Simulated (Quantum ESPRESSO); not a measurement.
## HfS2: optical spectrum from first principles

Aim: the dielectric function of HfS2, and the optical constants that follow from it.

Calculated with Quantum ESPRESSO 7.5; DFT, PBE, plane waves with norm-conserving potentials (PseudoDojo), scalar-relativistic, independent-particle optical response without local fields and without the non-local commutator.

### 1. Starting point

Symmetry: P-3m1, No. 164, trigonal system. The conventional cell has a = 3.640 Å, b = 3.640 Å, c = 6.056 Å, α = 90.00°, β = 90.00°, γ = 120.00°. Nearest to Hf lie 6 S at 2.54 Å. Nearest to S lie 3 Hf at 2.54 Å. Farther neighbours and most contacts between anions are not listed.

### 2. Ground state

The self-consistent density comes first; it also tells whether there is a gap, which decides the occupations and the need for a Drude term.

This step: DFT, PBE, plane waves with norm-conserving potentials (PseudoDojo), scalar-relativistic, ground state (Quantum ESPRESSO 7.5).

Contents of scf.in:

```
&control
  calculation = 'scf'
  prefix = 'x'
  outdir = './tmp'
  pseudo_dir = './'
  verbosity = 'high'
/
&system
  ibrav = 0
  nat = 3
  ntyp = 2
  ecutwfc = 70
  occupations = 'smearing'
  smearing = 'fd'
  degauss = 0.003675
  nbnd = 16
/
&electrons
  conv_thr = 1e-09
  electron_maxstep = 100
/
ATOMIC_SPECIES
  Hf 1.0 Hf.upf
  S 1.0 S.upf
CELL_PARAMETERS angstrom
  3.639664179986 0.000000000000 0.000000000000
  -1.819832089993 3.152041641112 0.000000000000
  0.000000000000 0.000000000000 6.055562470000
ATOMIC_POSITIONS crystal
  Hf 0.000000000000 0.000000000000 0.000000000000
  S 0.333333333333 0.666666666667 0.236047950000
  S 0.666666666667 0.333333333333 0.763952050000
K_POINTS automatic
  7 7 4 0 0 0
```

Started as:

```console
mpirun -n 4 pw.x -nk 4 -in scf.in
```

The log of the run:

```text
for quantum simulation of materials; please cite

     using ibrav=0 with symmetry is DISCOURAGED, use correct ibrav instead

     G-vector sticks info
     --------------------
     sticks:   dense  smooth     PW     G-vecs:    dense   smooth      PW
     Sum         913     913    253                37153    37153    5697

     Using Slab Decomposition

     bravais-lattice index     =            0
     lattice parameter (alat)  =       6.8780  a.u.
     unit-cell volume          =     468.8181 (a.u.)^3
     number of atoms/cell      =            3
     number of atomic types    =            2
     number of electrons       =        24.00
     number of Kohn-Sham states=           16
     kinetic-energy cutoff     =      70.0000  Ry
     charge density cutoff     =     280.0000  Ry
     scf convergence threshold =      1.0E-09
     mixing beta               =       0.7000
     number of iterations used =            8  plain     mixing
     Exchange-correlation= PBE
                           (   1   4   3   4   0   0   0)

     celldm(1)=   6.877968  celldm(2)=   0.000000  celldm(3)=   0.000000
     celldm(4)=   0.000000  celldm(5)=   0.000000  celldm(6)=   0.000000

     crystal axes: (cart. coord. in units of alat)
               a(1) = (   1.000000   0.000000   0.000000 )
               a(2) = (  -0.500000   0.866025   0.000000 )
               a(3) = (   0.000000   0.000000   1.663770 )

     reciprocal axes: (cart. coord. in units 2 pi/alat)
               b(1) = (  1.000000  0.577350 -0.000000 )
               b(2) = (  0.000000  1.154701  0.000000 )
               b(3) = (  0.000000 -0.000000  0.601045 )

     ./Hf.upf
     Pseudo is Norm-conserving + core correction, Zval = 12.0
     Generated using ONCVPSP code by D. R. Hamann
     Using radial grid of 1656 points,  8 beta functions with:
                l(1) =   0
                l(2) =   0
                l(3) =   1
                l(4) =   1
                l(5) =   2
                l(6) =   2
                l(7) =   3
                l(8) =   3

     ./S.upf
     Pseudo is Norm-conserving + core correction, Zval =  6.0
     Generated using ONCVPSP code by D. R. Hamann
     Using radial grid of 1146 points,  6 beta functions with:
                l(1) =   0
                l(2) =   0
                l(3) =   1
                l(4) =   1
                l(5) =   2
                l(6) =   2

     atomic species   valence    mass     pseudopotential
     Hf               12.00     1.00000     Hf( 1.00)
     S                 6.00     1.00000     S ( 1.00)

     12 Sym. Ops., with inversion, found

                                    s                        frac. trans.

     [... symmetry matrices left out ...]
   Cartesian axes

     site n.     atom                  positions (alat units)
         1        Hf     tau(   1) = (   0.0000000   0.0000000   0.0000000  )
         2        S      tau(   2) = (  -0.0000000   0.5773503   0.3927294  )
         3        S      tau(   3) = (   0.5000000   0.2886751   1.2710402  )

   Crystallographic axes

     site n.     atom                  positions (cryst. coord.)
         1        Hf     tau(   1) = (  0.0000000  0.0000000  0.0000000  )
         2        S      tau(   2) = (  0.3333333  0.6666667  0.2360479  )
         3        S      tau(   3) = (  0.6666667  0.3333333  0.7639520  )

     number of k points=    28  Fermi-Dirac smearing, width (Ry)=  0.0037
                       cart. coord. in units 2pi/alat
        k(    1) = (   0.0000000   0.0000000   0.0000000), wk =   0.0102041
        k(    2) = (   0.0000000   0.0000000   0.1502612), wk =   0.0204082
        k(    3) = (   0.0000000   0.0000000  -0.3005224), wk =   0.0102041
        k(    4) = (   0.0000000   0.1649572   0.0000000), wk =   0.0612245
        k(    5) = (   0.0000000   0.1649572   0.1502612), wk =   0.0612245
        k(    6) = (   0.0000000   0.1649572  -0.3005224), wk =   0.0612245
        k(    7) = (   0.0000000   0.3299144   0.0000000), wk =   0.0612245
        k(    8) = (   0.0000000   0.3299144   0.1502612), wk =   0.0612245
        k(    9) = (   0.0000000   0.3299144  -0.3005224), wk =   0.0612245
        k(   10) = (   0.0000000   0.4948717   0.0000000), wk =   0.0612245
        k(   11) = (   0.0000000   0.4948717   0.1502612), wk =   0.0612245
        k(   12) = (   0.0000000   0.4948717  -0.3005224), wk =   0.0612245
        k(   13) = (   0.1428571   0.2474358   0.0000000), wk =   0.0612245
        k(   14) = (   0.1428571   0.2474358   0.1502612), wk =   0.1224490
        k(   15) = (   0.1428571   0.2474358  -0.3005224), wk =   0.0612245
        k(   16) = (   0.1428571   0.4123930   0.0000000), wk =   0.1224490
[...]
cryst. coord.
[...]
k(   21) = (   0.1428571   0.4285714  -0.5000000), wk =   0.0612245
        k(   22) = (   0.2857143   0.2857143   0.0000000), wk =   0.0612245
        k(   23) = (   0.2857143   0.2857143   0.2500000), wk =   0.1224490
        k(   24) = (   0.2857143   0.2857143  -0.5000000), wk =   0.0612245
        k(   25) = (   0.0000000   0.1428571  -0.2500000), wk =   0.0612245
        k(   26) = (   0.0000000   0.2857143  -0.2500000), wk =   0.0612245
        k(   27) = (   0.0000000   0.4285714  -0.2500000), wk =   0.0612245
        k(   28) = (  -0.1428571   0.4285714  -0.2500000), wk =   0.1224490

     Dense  grid:    37153 G-vectors     FFT dimensions: (  40,  40,  64)

     Initial potential from superposition of free atoms

     starting charge      23.9981, renormalised to      24.0000
     Starting wfcs are   18 randomized atomic wfcs

     Self-consistent Calculation

     iteration #  1     ecut=    70.00 Ry     beta= 0.70
     Davidson diagonalization with overlap

            63 MiB given to the printing process from OS
            36 MiB allocation reported by mallinfo(arena+hblkhd)
------------------
     ethr =  1.00E-02,  avg # of iterations =  3.5

     Threshold (ethr) on eigenvalues was too large:
     Diagonalizing with lowered threshold

     Davidson diagonalization with overlap

            69 MiB given to the printing process from OS
            36 MiB allocation reported by mallinfo(arena+hblkhd)
------------------
     ethr =  9.52E-04,  avg # of iterations =  1.1

     total energy              =    -157.23246389 Ry
     estimated scf accuracy    <       0.22248373 Ry

     iteration #  2     ecut=    70.00 Ry     beta= 0.70
     Davidson diagonalization with overlap

            79 MiB given to the printing process from OS
            50 MiB allocation reported by mallinfo(arena+hblkhd)
------------------
     ethr =  9.27E-04,  avg # of iterations =  3.3

     total energy              =    -157.24074713 Ry
     estimated scf accuracy    <       0.31522462 Ry

     iteration #  3     ecut=    70.00 Ry     beta= 0.70
     Davidson diagonalization with overlap

            80 MiB given to the printing process from OS
            51 MiB allocation reported by mallinfo(arena+hblkhd)
------------------
     ethr =  9.27E-04,  avg # of iterations =  2.3

     total energy              =    -157.31617423 Ry
     estimated scf accuracy    <       0.02646940 Ry

     iteration #  4     ecut=    70.00 Ry     beta= 0.70
     Davidson diagonalization with overlap

            81 MiB given to the printing process from OS
            53 MiB allocation reported by mallinfo(arena+hblkhd)
------------------
     ethr =  1.10E-04,  avg # of iterations =  2.0

     total energy              =    -157.32043190 Ry
     estimated scf accuracy    <       0.00105378 Ry

     iteration #  5     ecut=    70.00 Ry     beta= 0.70
     Davidson diagonalization with overlap

            82 MiB given to the printing process from OS
            54 MiB allocation reported by mallinfo(arena+hblkhd)
------------------
     ethr =  4.39E-06,  avg # of iterations =  6.1

     total energy              =    -157.32075256 Ry
     estimated scf accuracy    <       0.00020221 Ry

     iteration #  6     ecut=    70.00 Ry     beta= 0.70
     Davidson diagonalization with overlap

            83 MiB given to the printing process from OS
            55 MiB allocation reported by mallinfo(arena+hblkhd)
------------------
     ethr =  8.43E-07,  avg # of iterations =  2.0

     total energy              =    -157.32077505 Ry
     estimated scf accuracy    <       0.00001187 Ry

     iteration #  7     ecut=    70.00 Ry     beta= 0.70
     Davidson diagonalization with overlap

            84 MiB given to the printing process from OS
            56 MiB allocation reported by mallinfo(arena+hblkhd)
------------------
     ethr =  4.95E-08,  avg # of iterations =  4.0

     total energy              =    -157.32078033 Ry
     estimated scf accuracy    <       0.00000186 Ry

     iteration #  8     ecut=    70.00 Ry     beta= 0.70
     Davidson diagonalization with overlap

            86 MiB given to the printing process from OS
            57 MiB allocation reported by mallinfo(arena+hblkhd)
------------------
     ethr =  7.77E-09,  avg # of iterations =  2.1

     total energy              =    -157.32078078 Ry
     estimated scf accuracy    <       0.00000001 Ry

     iteration #  9     ecut=    70.00 Ry     beta= 0.70
     Davidson diagonalization with overlap

            86 MiB given to the printing process from OS
            58 MiB allocation reported by mallinfo(arena+hblkhd)
------------------
     ethr =  4.36E-11,  avg # of iterations =  4.4

     total energy              =    -157.32078079 Ry
     estimated scf accuracy    <       0.00000003 Ry

     iteration # 10     ecut=    70.00 Ry     beta= 0.70
     Davidson diagonalization with overlap

            87 MiB given to the printing process from OS
            59 MiB allocation reported by mallinfo(arena+hblkhd)
------------------
     ethr =  4.36E-11,  avg # of iterations =  3.0

     End of self-consistent calculation

          k = 0.0000 0.0000 0.0000 (  4597 PWs)   bands (ev):

   -55.2795 -23.9251 -23.8154 -23.8154  -6.2703  -4.6163   2.1841   3.9702
     3.9702   6.6558   6.6789   6.6789   8.7638   8.7638   9.4456  12.2460

     occupation numbers
     1.0000   1.0000   1.0000   1.0000   1.0000   1.0000   1.0000   1.0000
     1.0000   1.0000   1.0000   1.0000   0.0000   0.0000   0.0000   0.0000

          k = 0.0000 0.0000 0.1503 (  4602 PWs)   bands (ev):

   -55.2795 -23.9252 -23.8154 -23.8154  -6.1974  -4.7478   2.5559   3.9830
     3.9830   5.9178   6.6344   6.6344   8.7490   8.7490   9.6133  12.4571

     occupation numbers
     1.0000   1.0000   1.0000   1.0000   1.0000   1.0000   1.0000   1.0000
     1.0000   1.0000   1.0000   1.0000   0.0000   0.0000   0.0000   0.0000

          k = 0.0000 0.0000-0.3005 (  4614 PWs)   bands (ev):

   -55.2795 -23.9253 -23.8154 -23.8154  -6.1114  -4.8901   3.0778   3.9960
     3.9960   5.1266   6.5905   6.5905   8.7340   8.7340   9.6952  12.6196

     occupation numbers
     1.0000   1.0000   1.0000   1.0000   1.0000   1.0000   1.0000   1.0000
     1.0000   1.0000   1.0000   1.0000   0.0000   0.0000   0.0000   0.0000

     [... further k points left out ...]

     the Fermi energy is     7.3319 ev

!    total energy              =    -157.32078080 Ry
     estimated scf accuracy    <          5.4E-10 Ry
     smearing contrib. (-TS)   =      -0.00000003 Ry
     internal energy E=F+TS    =    -157.32078077 Ry

     The total energy is F=E-TS. E is the sum of the following terms:
     one-electron contribution =     -59.99815580 Ry
     hartree contribution      =      37.04918807 Ry
     xc contribution           =     -41.25507256 Ry
     ewald contribution        =     -93.11674047 Ry

     convergence has been achieved in  10 iterations

     XML data file, charge density, pseudopotentials, collected wavefunctions

                                        0.00s GPU  (     322 calls)

=------------------------------------------------------------------------------=
   JOB DONE.
=------------------------------------------------------------------------------=
```

Elapsed: 8.6 s, on 4 MPI ranks of Arm Neoverse V2, shared host; peak memory 0.09 GiB.

Numbers from this step:

```
total energy           : -157.3 Ry
gap on the k-mesh      : 1.256 eV
direct gap on the mesh : 1.941 eV
```

There is a gap, 1.26 eV on this mesh (points off the mesh can give less), so no carriers' term is needed.

(Part 1 of 3 ends here.)

[Machine, clock, banner and «Message from routine» lines are left out of the logs.]

[Logs are printed without paths, hosts, clocks, repeated set-up lines and the standing remarks that a program may print on its own settings, such as how far it seeks lower states.]

[Hosts, paths, dates, database ids (printed as entryN), source tags and the programs' standing remarks are cut or masked in the printed files.]
